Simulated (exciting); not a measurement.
## Electron–core-hole interaction in the F K spectrum of LiAsF6

Aim: the F K absorption edge of LiAsF6 with the electron–hole interaction treated explicitly, and what each term of the kernel does.

Method: X-ray absorption, core-level Bethe-Salpeter equation, exchange and statically screened direct term, Tamm-Dancoff, all-electron LAPW+lo LDA, in exciting sodium.

This is a report of a sequence of runs, with most program output left out.

### 1. Starting point

It takes space group R-3 (No. 148, trigonal). Conventional cell: a = 4.886 Å, b = 4.886 Å, c = 12.972 Å, α = 90.00°, β = 90.00°, γ = 120.00°. Nearest to As lie 6 F at 1.74 Å. Nearest to F lie 1 As at 1.74 Å and 1 Li at 2.00 Å. Nearest to Li lie 6 F at 2.00 Å. Farther neighbours and most contacts between anions are not listed.

Structure file:

```xyz
8
Lattice="2.4431 1.4106 4.3240 -2.4431 1.4106 4.3240 0.0000 -2.8211 4.3240" Properties=species:S:1:pos:R:3 pbc="T T T"
As    0.0000    0.0000    0.0000
F    -1.0280   -1.2653    7.6419
F     1.6097   -0.2576    7.6419
F    -0.5818    1.5229    7.6419
F    -1.6097    0.2576    5.3301
F     0.5818   -1.5229    5.3301
F     1.0280    1.2653    5.3301
Li    0.0000    0.0000    6.4860
```

Differences between curves are given as r.m.s. difference over r.m.s. height.

### 2. Ground state

The species files are the program's own, with muffin-tin radii set in the input.

Input file input.xml:

```
<input>
  <title>LiAsF6</title>
  <structure speciespath="." autormt="false" epslat="1.0e-5">
    <crystal>
      <basevect>4.6168755223 2.6655543256 8.1712307263</basevect>
      <basevect>-4.6168755223 2.6655543256 8.1712307263</basevect>
      <basevect>0.0000000000 -5.3311086512 8.1712307263</basevect>
    </crystal>
    <species speciesfile="As.xml" rmt="1.852">
      <atom coord="0.0000000000 0.0000000000 0.0000000000"/>
    </species>
    <species speciesfile="F.xml" rmt="1.342">
      <atom coord="0.2292294700 0.6499861600 0.8881043600"/>
      <atom coord="0.8881043600 0.2292294700 0.6499861600"/>
      <atom coord="0.6499861600 0.8881043600 0.2292294700"/>
      <atom coord="0.1118956400 0.7707705300 0.3500138400"/>
      <atom coord="0.3500138400 0.1118956400 0.7707705300"/>
      <atom coord="0.7707705300 0.3500138400 0.1118956400"/>
    </species>
    <species speciesfile="Li.xml" rmt="1.946">
      <atom coord="0.5000000000 0.5000000000 0.5000000000"/>
    </species>
  </structure>
  <groundstate do="fromscratch" xctype="LDA_PW" ngridk="3 3 3" rgkmax="6.5" gmaxvr="14" nempty="8" swidth="0.001" maxscl="100" epsengy="1e-5"/>
</input>
```

Run with:

```
> OMP_NUM_THREADS=1 mpirun -n 4 exciting
```

Run time: 2.9 min. Hardware: 4 MPI ranks of Intel Xeon at 2.50GHz (Skylake/Cascade Lake), shared host.

The warnings file holds hints only, no warning.

The mesh shows a gap of 5.58 eV. Core levels (Dirac, from the valence top):

| atom | level | energy (eV) |
| --- | --- | --- |
| As | 2s1/2 | -1477.6 |
| As | 2p1/2 | -1320.9 |
| As | 2p3/2 | -1284.4 |
| As | 3s1/2 | -183.5 |
| As | 3p1/2 | -130.8 |
| As | 3p3/2 | -125.8 |
| F | 1s1/2 | -647.4 |

### 3. A richer basis for the empty states

Each species file gets more local orbitals, built from u and its energy derivative at 0.15 Ha and u at 0.9 Ha.

input.xml is that of step 2.

Input file SPECIES.xml, added lines:

```
<lo l="L">  <!-- L = 0, 1, 2 -->
  <wf matchingOrder="0" trialEnergy="0.1500" searchE="false"/>
  <wf matchingOrder="1" trialEnergy="0.1500" searchE="false"/>
  <wf matchingOrder="0" trialEnergy="0.9000" searchE="false"/>
</lo>
```

Run with:

```
> OMP_NUM_THREADS=1 mpirun -n 4 exciting
```

The job ended after 3.3 min (4 MPI ranks).

Against the first ground state the total energy moves by -15 meV an atom and the gap by 0.01 eV.

### 4. Screening, kernels and BSE for F atom 2

The absorber has 1 As at 1.74 Å and 1 Li at 2.00 Å (bent, 144°, site symmetry 1).

Edit input.xml of step 3 so:

```diff
@@ -23,3 +23,20 @@
   </structure>
-  <groundstate do="fromscratch" xctype="LDA_PW" ngridk="3 3 3" rgkmax="6.5" gmaxvr="14" nempty="8" swidth="0.001" maxscl="100" epsengy="1e-5"/>
+  <groundstate do="skip" xctype="LDA_PW" ngridk="3 3 3" rgkmax="6.5" gmaxvr="14" nempty="8" swidth="0.001" maxscl="100" epsengy="1e-5"/>
+  <xs xstype="BSE" ngridk="3 3 3" ngridq="3 3 3" vkloff="0.097 0.273 0.493" rgkmax="6.5" nempty="35" gqmax="3" lmaxapwwf="5" lmaxemat="2" broad="0.01654" tevout="true">
+    <energywindow intv="23.551 25.168" points="439"/>
+    <screening screentype="full" nempty="60"/>
+    <BSE xas="true" xasspecies="2" xasatom="1" xasedge="K" bsetype="singlet" nstlxas="1 31"/>
+    <qpointset>
+      <qpoint>0 0 0</qpoint>
+    </qpointset>
+    <plan>
+      <doonly task="xsgeneigvec"/>
+      <doonly task="writepmatxs"/>
+      <doonly task="scrgeneigvec"/>
+      <doonly task="scrwritepmat"/>
+      <doonly task="screen"/>
+      <doonly task="scrcoulint"/>
+      <doonly task="exccoulint"/>
+    </plan>
+  </xs>
 </input>
```

Input file input.xml for the last start (plan only):

```
  <plan>
    <doonly task="bse"/>
  </plan>
```

Run with:

```
> OMP_NUM_THREADS=1 mpirun -n 4 exciting
> OMP_NUM_THREADS=4 exciting
```

Elapsed: 25 min, on 4 MPI ranks.

Wall time by task: xsgeneigvec 44 s, writepmatxs 17 s, scrgeneigvec 49 s, scrwritepmat 17 s, screen 7.1 min, scrcoulint 8.1 min, exccoulint 7.4 min, bse 11 s.

The F K spectrum of F atom 2 (energy from the Kohn–Sham onset, core level to the lowest empty state found on the meshes used, 652.85 eV; the ground-state mesh sets it, and the shifted mesh has its lowest transition 0.15 eV above it; Im ε scaled to the maximum of the singlet run; cut below the end of the band set):

| E (eV) | isotropic | ε ⊥ c | ε ∥ c |
| --- | --- | --- | --- |
| -7.5 | 0.02 | 0.02 | 0.02 |
| -7.0 | 0.03 | 0.03 | 0.03 |
| -6.5 | 0.04 | 0.04 | 0.04 |
| -6.0 | 0.07 | 0.07 | 0.07 |
| -5.5 | 0.12 | 0.12 | 0.12 |
| -5.0 | 0.27 | 0.27 | 0.26 |
| -4.5 | 0.75 | 0.75 | 0.74 |
| -4.0 | 0.79 | 0.79 | 0.78 |
| -3.5 | 0.29 | 0.29 | 0.28 |
| -3.0 | 0.13 | 0.13 | 0.13 |
| -2.5 | 0.08 | 0.08 | 0.08 |
| -2.0 | 0.06 | 0.06 | 0.07 |
| -1.5 | 0.07 | 0.07 | 0.07 |
| -1.0 | 0.09 | 0.08 | 0.09 |
| -0.5 | 0.08 | 0.08 | 0.09 |
| 0.0 | 0.08 | 0.08 | 0.08 |
| 0.5 | 0.11 | 0.11 | 0.11 |
| 1.0 | 0.18 | 0.18 | 0.18 |
| 1.5 | 0.42 | 0.42 | 0.42 |
| 2.0 | 0.90 | 0.90 | 0.89 |
| 2.5 | 0.64 | 0.64 | 0.64 |
| 3.0 | 0.49 | 0.49 | 0.49 |
| 3.5 | 0.35 | 0.36 | 0.34 |
| 4.0 | 0.39 | 0.41 | 0.36 |
| 4.5 | 0.39 | 0.41 | 0.36 |
| 5.0 | 0.38 | 0.40 | 0.35 |
| 5.5 | 0.41 | 0.43 | 0.38 |
| 6.0 | 0.50 | 0.50 | 0.50 |
| 6.5 | 0.57 | 0.58 | 0.55 |
| 7.0 | 0.50 | 0.48 | 0.53 |
| 7.5 | 0.43 | 0.41 | 0.46 |
| 8.0 | 0.41 | 0.40 | 0.45 |
| 8.5 | 0.39 | 0.36 | 0.43 |
| 9.0 | 0.34 | 0.31 | 0.40 |
| 9.5 | 0.27 | 0.24 | 0.32 |
| 10.0 | 0.19 | 0.18 | 0.22 |
| 10.5 | 0.15 | 0.15 | 0.16 |
| 11.0 | 0.14 | 0.13 | 0.14 |
| 11.5 | 0.11 | 0.11 | 0.12 |
| 12.0 | 0.09 | 0.09 | 0.10 |
| 12.5 | 0.09 | 0.09 | 0.09 |
| 13.0 | 0.09 | 0.09 | 0.08 |
| 13.5 | 0.09 | 0.09 | 0.08 |
| 14.0 | 0.10 | 0.10 | 0.09 |
| 14.5 | 0.12 | 0.12 | 0.10 |
| 15.0 | 0.13 | 0.14 | 0.10 |
| 15.5 | 0.14 | 0.15 | 0.10 |
| 16.0 | 0.12 | 0.13 | 0.10 |
| 16.5 | 0.10 | 0.10 | 0.08 |
| 17.0 | 0.08 | 0.08 | 0.07 |
| 17.5 | 0.07 | 0.08 | 0.06 |
| 18.0 | 0.07 | 0.08 | 0.06 |
| 18.5 | 0.08 | 0.09 | 0.07 |
| 19.0 | 0.08 | 0.08 | 0.08 |
| 19.5 | 0.08 | 0.07 | 0.09 |
| 20.0 | 0.08 | 0.07 | 0.09 |
| 20.5 | 0.08 | 0.08 | 0.10 |
| 21.0 | 0.09 | 0.08 | 0.11 |
| 21.5 | 0.09 | 0.08 | 0.10 |
| 22.0 | 0.08 | 0.08 | 0.08 |

Maxima (height): -4.3 eV (1.00), 2.1 eV (0.93), 4.1 eV (0.41), 6.6 eV (0.58) and 15.5 eV (0.14).

The Hamiltonian has 1674 rows. The lowest groups of eigenvalues and the brightest ones, on the scale above (the program counts from the shifted mesh's onset, 0.15 eV higher). Core spinors bring spin-forbidden partners, so dark means forbidden by spin or by symmetry, and the shifted mesh splits states that symmetry would keep together:

| energy (eV) | states within 10 meV | relative strength |
| --- | --- | --- |
| -4.291 | 1 | dark |
| -4.236 | 1 | 1.00 |
| -1.092 | 2 | 0.0088 |
| -0.944 | 2 | 0.012 |
| -0.886 | 2 | 0.011 |
| -0.798 | 2 | 0.0037 |
| 1.807 | 1 | 0.19 |
| 2.120 | 2 | 0.37 |
| 2.140 | 1 | 0.36 |
| 3.064 | 1 | 0.24 |
| 3.953 | 2 | 0.065 |
| 6.594 | 2 | 0.062 |

### 5. Independent particles

Edit input.xml of step 4 so:

```diff
@@ -27,3 +27,3 @@
     <screening screentype="full" nempty="60"/>
-    <BSE xas="true" xasspecies="2" xasatom="1" xasedge="K" bsetype="singlet" nstlxas="1 31"/>
+    <BSE xas="true" xasspecies="2" xasatom="1" xasedge="K" bsetype="IP" nstlxas="1 31"/>
     <qpointset>
@@ -32,9 +32,3 @@
     <plan>
-      <doonly task="xsgeneigvec"/>
-      <doonly task="writepmatxs"/>
-      <doonly task="scrgeneigvec"/>
-      <doonly task="scrwritepmat"/>
-      <doonly task="screen"/>
-      <doonly task="scrcoulint"/>
-      <doonly task="exccoulint"/>
+      <doonly task="bse"/>
     </plan>
```

Run with:

```
> OMP_NUM_THREADS=4 exciting
```

It took 3 s on 4 threads.

Maxima (height): 0.7 eV (0.52), 6.4 eV (0.59), 10.6 eV (0.62), 11.8 eV (0.58) and 17.4 eV (0.23); 1 lower ones aren't listed. The spectrum differs from the singlet run by 91 % r.m.s. Moving the earlier curve by +4.7 eV leaves 41 %. The highest maximum lies at 10.6 eV (0.62), against -4.3 eV (1.00).

### 6. Exchange alone

Edit input.xml of step 5 so:

```diff
@@ -27,3 +27,3 @@
     <screening screentype="full" nempty="60"/>
-    <BSE xas="true" xasspecies="2" xasatom="1" xasedge="K" bsetype="IP" nstlxas="1 31"/>
+    <BSE xas="true" xasspecies="2" xasatom="1" xasedge="K" bsetype="RPA" nstlxas="1 31"/>
     <qpointset>
```

Run with:

```
> OMP_NUM_THREADS=4 exciting
```

It took 18 s on 4 threads.

Maxima (height): 0.7 eV (0.51), 6.4 eV (0.58), 10.7 eV (0.62), 11.8 eV (0.59) and 17.4 eV (0.23); 1 lower ones aren't listed. The spectrum differs from the independent-particle run by 2 % r.m.s.

### 7. A changed run

In this try the input is made faulty on purpose, to show what that does.

Edit input.xml of step 6 so:

```diff
@@ -24,6 +24,6 @@
   <groundstate do="skip" xctype="LDA_PW" ngridk="3 3 3" rgkmax="6.5" gmaxvr="14" nempty="8" swidth="0.001" maxscl="100" epsengy="1e-5"/>
-  <xs xstype="BSE" ngridk="3 3 3" ngridq="3 3 3" vkloff="0.097 0.273 0.493" rgkmax="6.5" nempty="35" gqmax="3" lmaxapwwf="5" lmaxemat="2" broad="0.01654" tevout="true">
+  <xs xstype="BSE" ngridk="3 3 3" ngridq="3 3 3" vkloff="0.097 0.273 0.493" rgkmax="6.5" nempty="35" gqmax="0.6" lmaxapwwf="5" lmaxemat="2" broad="0.01654" tevout="true">
     <energywindow intv="23.551 25.168" points="439"/>
     <screening screentype="full" nempty="60"/>
-    <BSE xas="true" xasspecies="2" xasatom="1" xasedge="K" bsetype="RPA" nstlxas="1 31"/>
+    <BSE xas="true" xasspecies="2" xasatom="1" xasedge="K" bsetype="singlet" nstlxas="1 31"/>
     <qpointset>
@@ -32,3 +32,6 @@
     <plan>
-      <doonly task="bse"/>
+      <doonly task="xsgeneigvec"/>
+      <doonly task="screen"/>
+      <doonly task="scrcoulint"/>
+      <doonly task="exccoulint"/>
     </plan>
```

Input file input.xml for the last start (plan only):

```
  <plan>
    <doonly task="bse"/>
  </plan>
```

Run with:

```
> OMP_NUM_THREADS=1 mpirun -n 4 exciting
> OMP_NUM_THREADS=4 exciting
```

Elapsed: 4 min, on 4 MPI ranks.

Wall time by task: xsgeneigvec 42 s, screen 81 s, scrcoulint 98 s, exccoulint 5.1 s, bse 8 s.

The input has a fault: the cutoff of the kernels is far too low. The spectrum differs from the singlet run by 65 % r.m.s. Moving the earlier curve by +1.3 eV leaves 32 %. The highest maximum lies at 2.8 eV (0.74), against -4.3 eV (1.00). The first bright state moves from -4.24 to -2.72 eV. The kernels miss the short-range part of the Coulomb interaction, its components above their cutoff.

| E (eV) | first run | this run |
| --- | --- | --- |
| -7.0 | 0.03 | 0.01 |
| -6.0 | 0.07 | 0.02 |
| -5.0 | 0.27 | 0.03 |
| -4.0 | 0.79 | 0.08 |
| -3.0 | 0.13 | 0.49 |
| -2.0 | 0.06 | 0.21 |
| -1.0 | 0.09 | 0.09 |
| 0.0 | 0.08 | 0.06 |
| 1.0 | 0.18 | 0.08 |
| 2.0 | 0.90 | 0.22 |
| 3.0 | 0.49 | 0.69 |
| 4.0 | 0.39 | 0.44 |
| 5.0 | 0.38 | 0.39 |
| 6.0 | 0.50 | 0.44 |
| 7.0 | 0.50 | 0.58 |
| 8.0 | 0.41 | 0.50 |
| 9.0 | 0.34 | 0.53 |
| 10.0 | 0.19 | 0.37 |
| 11.0 | 0.14 | 0.22 |
| 12.0 | 0.09 | 0.15 |
| 13.0 | 0.09 | 0.12 |
| 14.0 | 0.10 | 0.13 |
| 15.0 | 0.13 | 0.17 |
| 16.0 | 0.12 | 0.16 |
| 17.0 | 0.08 | 0.11 |
| 18.0 | 0.07 | 0.09 |
| 19.0 | 0.08 | 0.10 |
| 20.0 | 0.08 | 0.10 |
| 21.0 | 0.09 | 0.11 |
| 22.0 | 0.08 | 0.11 |

### 8. Coarser mesh

Changed against the first singlet run: k mesh from 3×3×3 to 2×2×2.

Edit input.xml of step 7 so:

```diff
@@ -24,3 +24,3 @@
   <groundstate do="skip" xctype="LDA_PW" ngridk="3 3 3" rgkmax="6.5" gmaxvr="14" nempty="8" swidth="0.001" maxscl="100" epsengy="1e-5"/>
-  <xs xstype="BSE" ngridk="3 3 3" ngridq="3 3 3" vkloff="0.097 0.273 0.493" rgkmax="6.5" nempty="35" gqmax="0.6" lmaxapwwf="5" lmaxemat="2" broad="0.01654" tevout="true">
+  <xs xstype="BSE" ngridk="2 2 2" ngridq="2 2 2" vkloff="0.097 0.273 0.493" rgkmax="6.5" nempty="35" gqmax="3" lmaxapwwf="5" lmaxemat="2" broad="0.01654" tevout="true">
     <energywindow intv="23.551 25.168" points="439"/>
@@ -33,2 +33,5 @@
       <doonly task="xsgeneigvec"/>
+      <doonly task="writepmatxs"/>
+      <doonly task="scrgeneigvec"/>
+      <doonly task="scrwritepmat"/>
       <doonly task="screen"/>
```

Input file input.xml for the last start (plan only):

```
  <plan>
    <doonly task="bse"/>
  </plan>
```

Run time: 5.4 min. Hardware: 4 MPI ranks.

Wall time by task: xsgeneigvec 18 s, writepmatxs 12 s, scrgeneigvec 17 s, scrwritepmat 10 s, screen 72 s, scrcoulint 53 s, exccoulint 2.3 min, bse 1.8 s.

These settings are cheaper. The spectrum differs from the singlet run by 8 % r.m.s. The first bright state moves from -4.24 to -4.17 eV. The lowest bare transition of this run lies at 0.30 eV, against 0.15. A coarse mesh samples few band energies, and it inflates the long-range part of the attraction.

| E (eV) | first run | this run |
| --- | --- | --- |
| -7.0 | 0.03 | 0.03 |
| -6.0 | 0.07 | 0.06 |
| -5.0 | 0.27 | 0.23 |
| -4.0 | 0.79 | 0.88 |
| -3.0 | 0.13 | 0.15 |
| -2.0 | 0.06 | 0.07 |
| -1.0 | 0.09 | 0.09 |
| 0.0 | 0.08 | 0.07 |
| 1.0 | 0.18 | 0.17 |
| 2.0 | 0.90 | 0.87 |
| 3.0 | 0.49 | 0.49 |
| 4.0 | 0.39 | 0.36 |
| 5.0 | 0.38 | 0.37 |
| 6.0 | 0.50 | 0.54 |
| 7.0 | 0.50 | 0.45 |
| 8.0 | 0.41 | 0.42 |
| 9.0 | 0.34 | 0.35 |
| 10.0 | 0.19 | 0.20 |
| 11.0 | 0.14 | 0.15 |
| 12.0 | 0.09 | 0.10 |
| 13.0 | 0.09 | 0.08 |
| 14.0 | 0.10 | 0.09 |
| 15.0 | 0.13 | 0.14 |
| 16.0 | 0.12 | 0.11 |
| 17.0 | 0.08 | 0.08 |
| 18.0 | 0.07 | 0.08 |
| 19.0 | 0.08 | 0.08 |
| 20.0 | 0.08 | 0.08 |
| 21.0 | 0.09 | 0.10 |
| 22.0 | 0.08 | 0.10 |

### 9. From independent particles to the full kernel

```
  level  curve passes 0.15 (eV)  highest maximum (eV)  its height
     IP                    -0.1                  10.6        0.62
    RPA                    -0.1                  10.7        0.62
singlet                    -5.3                  -4.3        1.00
```

```csv
E (eV),IP,RPA,singlet
-7.0,0.00,0.00,0.03
-6.0,0.01,0.01,0.07
-5.0,0.01,0.01,0.27
-4.0,0.01,0.01,0.79
-3.0,0.01,0.01,0.13
-2.0,0.02,0.02,0.06
-1.0,0.05,0.04,0.09
0.0,0.19,0.18,0.08
1.0,0.42,0.43,0.18
2.0,0.08,0.08,0.90
3.0,0.05,0.05,0.49
4.0,0.06,0.06,0.39
5.0,0.19,0.18,0.38
6.0,0.53,0.51,0.50
7.0,0.38,0.38,0.50
8.0,0.30,0.30,0.41
9.0,0.42,0.42,0.34
10.0,0.57,0.56,0.19
11.0,0.57,0.58,0.14
12.0,0.57,0.58,0.09
13.0,0.44,0.46,0.09
14.0,0.26,0.27,0.10
15.0,0.18,0.18,0.13
16.0,0.16,0.17,0.12
17.0,0.22,0.22,0.08
18.0,0.21,0.21,0.07
19.0,0.13,0.13,0.08
20.0,0.13,0.13,0.08
21.0,0.15,0.15,0.09
22.0,0.14,0.15,0.08
```

### 10. Outcome

```json
{
  "absorber and edge": "F K, atom 2",
  "surroundings": "1 As at 1.74 Å and 1 Li at 2.00 Å (bent, 144°, site symmetry 1)",
  "first bright state": "-4.24 eV from the Kohn–Sham onset, on this mesh",
  "highest maximum": "-4.3 eV",
  "cost of the BSE run": "25 min on 4 MPI ranks of Intel Xeon at 2.50GHz (Skylake/Cascade Lake), shared host; the last task ran on as many threads"
}
```

**Reading.** Is a core exciton bound? Yes on this mesh: the first bright state (over 5 % of the brightest) lies at -4.24 eV from the Kohn–Sham onset and at -4.39 eV from the lowest bare transition of its own mesh; weaker or dark states reach down to -4.29 eV. Exchange alone changes the independent-particle spectrum by 2 % r.m.s. A mesh of 27 points doesn't converge binding energies, and fine structure above the first lines is partly noise of the mesh. Exchange and the short-range direct term aren't converged in the kernel cutoff. The zero comes from the unshifted 3×3×3 ground-state mesh; it is exact only where the band minimum lies on that mesh. The Kohn–Sham onset, 653 eV, is no photon energy: the scale needs a rigid shift. No quasiparticle correction widens the gap or stretches the bands. Vibrations and energy-dependent lifetimes are left out. The structure is a Materials Project entry, computed there, and may be a hypothetical form.

[Logs are printed without paths, hosts, clocks, repeated set-up lines and the standing remarks that a program may print on its own settings, such as how far it seeks lower states.]

[Hosts, paths, dates, database ids (printed as entryN), source tags and the programs' standing remarks are cut or masked in the printed files.]
